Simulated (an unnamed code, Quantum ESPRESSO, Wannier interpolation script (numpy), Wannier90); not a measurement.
# ZrRh: Hall conductivities by two programs, part 2 of 2

Aim: run one cell of ZrRh through two programs and see how far the Hall conductivities agree.

unnamed code, and Quantum ESPRESSO with Wannier90; PBEsol, plane waves, spinors with spin–orbit coupling; Wannier interpolation.

So far. Step 4 (Sums over the zone): On the meshes from coarse to fine the spin Hall component z:xy at 100 K reads 519, 503 and 510 (hbar/e) S/cm. The last step changes it by about 1 %, so at the Fermi energy the sum has settled for this model. Step 5 (Self-consistent run, Quantum ESPRESSO): The run, held to time reversal, converged; its Fermi energy lies at 18.43 eV on this program's zero.

## (9) Sums over the zone

Level of this step: Wannier interpolation of PBEsol plane-wave DFT on spinors with spin-orbit coupling, PseudoDojo norm-conserving fully relativistic potentials; rigid bands, intrinsic parts (Wannier interpolation script (numpy)).

The same sums are made on Wannier90's model.

A script takes Wannier90's subspace and gauge as they are, with no iterations of its own, and reads the exact spin matrices. Pairs of states closer than 0.02 eV are damped in the spin and orbital sums (the key broadening serves the optics alone). Meshes are rounded to multiples of the Wannier mesh, and the results are averaged over the point group, which imposes its zeros and equalities. The key l_leaves_out drops the listed p shells from the orbital operator. 

The input, berry.in:

```
seed = w
model = wannier90
reduce_mesh = true
fermi_energy = 18.43373
temperature = 100
threads = 2
electrons = 13
meshes = 20 20 20  44 44 44  64 64 64
outer_window = 11.18 56.23
frozen_window = 11.18 21.43
l_leaves_out = 2 5  # p shells of the metals
broadening = 0.05
```

Launch:

```sh
> python berry.py berry.in
```

The log of the run:

```text
Wannier interpolation of Berry-phase quantities

 bands 74, functions 36, k-points 64 (4 4 4), neighbours 6
 states in the outer window: 64 to 72; frozen: 16 to 22
 subspace: Omega_I = 33.0366 A^2 [...]; least singular value of the projections 3.86e-02; [...]; share on the trial orbitals 0.9680
 total spread 55.8701 A^2
   n      centre (A)                     spread (A^2)
   1    0.0000    0.0000    1.6756     2.4664
   2    0.0000    0.0000    1.6756     2.4664
   3    0.0000    0.0000    1.6756     2.5615
   4    0.0000    0.0000    1.6756     2.5615
   5    0.0000    0.0000    1.6756     2.5017
   6    0.0000    0.0000    1.6756     2.5017
[...]
sums are averaged over 32 operations of the point group (16 with time reversal)
 Fermi level of the model for 13 electrons at 100 K: 18.4059 eV (-28 meV from the typed one)
 model ready after 8 s

 anomalous Hall conductivity at the Fermi level (S/cm)
   mesh            T = 0: yz          zx          xy    |  T: yz          zx          xy       seconds   points summed
   20   20   20          0.0         0.0         0.0  |         0.0         0.0         0.0      11.2      8000
   44   44   44          0.0         0.0         0.0  |         0.0         0.0         0.0      11.2      8064
   64   64   64          0.0         0.0         0.0  |         0.0         0.0         0.0      35.6     25920
 mesh 20 20 20: spin Hall z:xy x:yz y:zx     514.1     311.2     322.3; orbital    2370.3    2216.3    1907.3; Nernst   0.000   0.000   0.000
 mesh 44 44 44: spin Hall z:xy x:yz y:zx     527.6     320.4     348.3; orbital    2197.8    2278.8    2131.3; Nernst   0.000   0.000   0.000
 mesh 64 64 64: spin Hall z:xy x:yz y:zx     525.5     315.8     344.8; orbital    2265.6    2258.0    2080.2; Nernst   0.000   0.000   0.000
 largest part removed by the averaging on the shifted mesh 20 20 20 (noise of model and mesh): ahc 0, shc 18, ohc 195

 at the Fermi level, T = 100 K: states below 13.000, density of states 1.842 /eV a cell
[...]
plasma energies xx yy zz (eV):    6.603    6.603    6.704
[...]
spin Hall conductivity ((hbar/e) S/cm); rows current, columns field
   x         0.0        0.0        0.0
             0.0        0.0      315.8
             0.0     -344.8        0.0
   y         0.0        0.0     -315.8
             0.0        0.0        0.0
           344.8        0.0        0.0
   z         0.0      525.5        0.0
          -525.5        0.0        0.0
             0.0        0.0        0.0
 orbital (atom-centred) Hall conductivity ((hbar/e) S/cm); rows current, columns field
   x         0.0        0.0        0.0
             0.0        0.0     2258.0
             0.0    -2080.2        0.0
   y         0.0        0.0    -2258.0
             0.0        0.0        0.0
          2080.2        0.0        0.0
   z         0.0     2265.6        0.0
         -2265.6        0.0        0.0
             0.0        0.0        0.0
[...]
done after 65 s
```

It took 66 s on 2 threads of Arm Neoverse V1, shared host; peak memory 0.35 GiB.

Counting electrons on the dense mesh moves the Fermi energy by -28 meV from the typed one; the mesh and smearing of the self-consistent run and the miss of the model all enter. All sums of the script use the moved value.

The model follows the run's bands within 1.5 eV of the Fermi energy to 20 meV r.m.s. and 106 meV at worst, inside the 50 and 400 meV that were set as limits.

On the meshes from coarse to fine the spin Hall component z:xy at 100 K reads 514, 528 and 526 (hbar/e) S/cm. The last step changes it by under 1 %, so at the Fermi energy the sum has settled for this model.

## (10) The two chains compared

Potentials: PAW in the unnamed code, norm-conserving in Quantum ESPRESSO. Cutoffs 420 and 1020.4 eV, self-consistent meshes 7×7×6 and 7×7×6, smearing 0.05 and 0.05 eV.

```tsv
quantity	unnamed code	Quantum ESPRESSO
spin Hall conductivity ((hbar/e) S/cm)	510	526
miss along the path near the Fermi energy, r.m.s. (eV)	0.02562	0.02
```

The runs together, line z:xy. Table of spin Hall conductivity, z:xy by shift of the Fermi energy, zero at the neutral filling; values in (hbar/e) S/cm:

```tsv
shift of the Fermi energy (eV)	unnamed code	Quantum ESPRESSO
-1.50	102	113
-1.40	96.4	107
-1.30	92.9	101
-1.20	99.9	104
-1.10	138	153
-1.00	148	168
-0.90	165	170
-0.80	148	158
-0.65	190	200
-0.55	290	303
-0.45	743	749
-0.35	1244	1284
-0.25	570	569
-0.15	529	552
-0.05	566	602
0.00	510	526
0.05	484	488
0.15	390	394
0.25	375	380
0.35	352	350
0.45	296	297
0.55	232	236
0.65	88.8	82.9
0.80	-337	-351
0.90	63.7	91.1
1.00	432	420
1.10	281	262
1.20	476	524
1.30	-195	-174
1.40	-282	-282
1.50	-202	-240
```

## (11) Size in conductance quanta

The volume an atom is 17.66 Å³, and its cube root, d = 2.60 Å, serves as a length scale. One conductance quantum over that length gives (e²/h)/d = 3.874×10⁻⁵ S / 2.60×10⁻⁸ cm = 1490 S/cm. The computed 526 (ħ/e) × S/cm is 0.35 of that. For a sample with a resistivity of 50 μΩ cm (σ = 2×10⁴ S/cm, a value assumed for the example) the spin Hall angle, θ = (2e/ħ) σ_s/σ, would be 2 × 526/20000 = 5.3 %; authors who leave out the factor 2 quote half of that.

## (12) What came out

| Item | Value |
| --- | --- |
| spin Hall conductivity, the unnamed code | 510 (hbar/e) S/cm |
| spin Hall conductivity, Quantum ESPRESSO | 526 (hbar/e) S/cm |

In words: The spin Hall conductivities, 510 and 526, differ by 3.0 % of the larger. Along the transition series the intrinsic spin Hall conductivity tends to be negative up to about seven s and d electrons an atom and positive beyond, following the sign of L·S. This crystal has 6.5, near the change of sign. Over the scan the two curves (z:xy) lie furthest apart at a shift of 1.45 eV (-184 against -281), which is 7.6 % of the larger curve's peak; it is a single point of the scan and may be an artefact of the mesh. Both models are summed by one script on like meshes, so this tests the states and the Wannier functions, not the sum. The spin operators differ too: projected for the unnamed code, exact for Quantum ESPRESSO. The orbital Hall values in the logs, 2045 and 2266, use the same shells but different trial orbitals. Only the intrinsic part is computed; wherever there are carriers, scattering adds side-jump and skew parts of either sign. The cell comes from a database of computed structures and need not be a phase that has been made.

[Logs and program files are shortened in this print: banners, set-up blocks, solver, clock and traceback lines can be left out without a mark of their own.]

[Logs are printed without paths, hosts, clocks, repeated set-up lines and the standing remarks that a program may print on its own settings, such as how far it seeks lower states.]

[Hosts, paths, dates, database ids (printed as entryN), source tags and the programs' standing remarks are cut or masked in the printed files.]

[Where a cell is said to come from a database of computed structures, the database is the Materials Project.]

[Lattice constants of own cells that a recipe calls measured were typed without a cited source.]

[This study's Quantum ESPRESSO runs used version 7.5.]
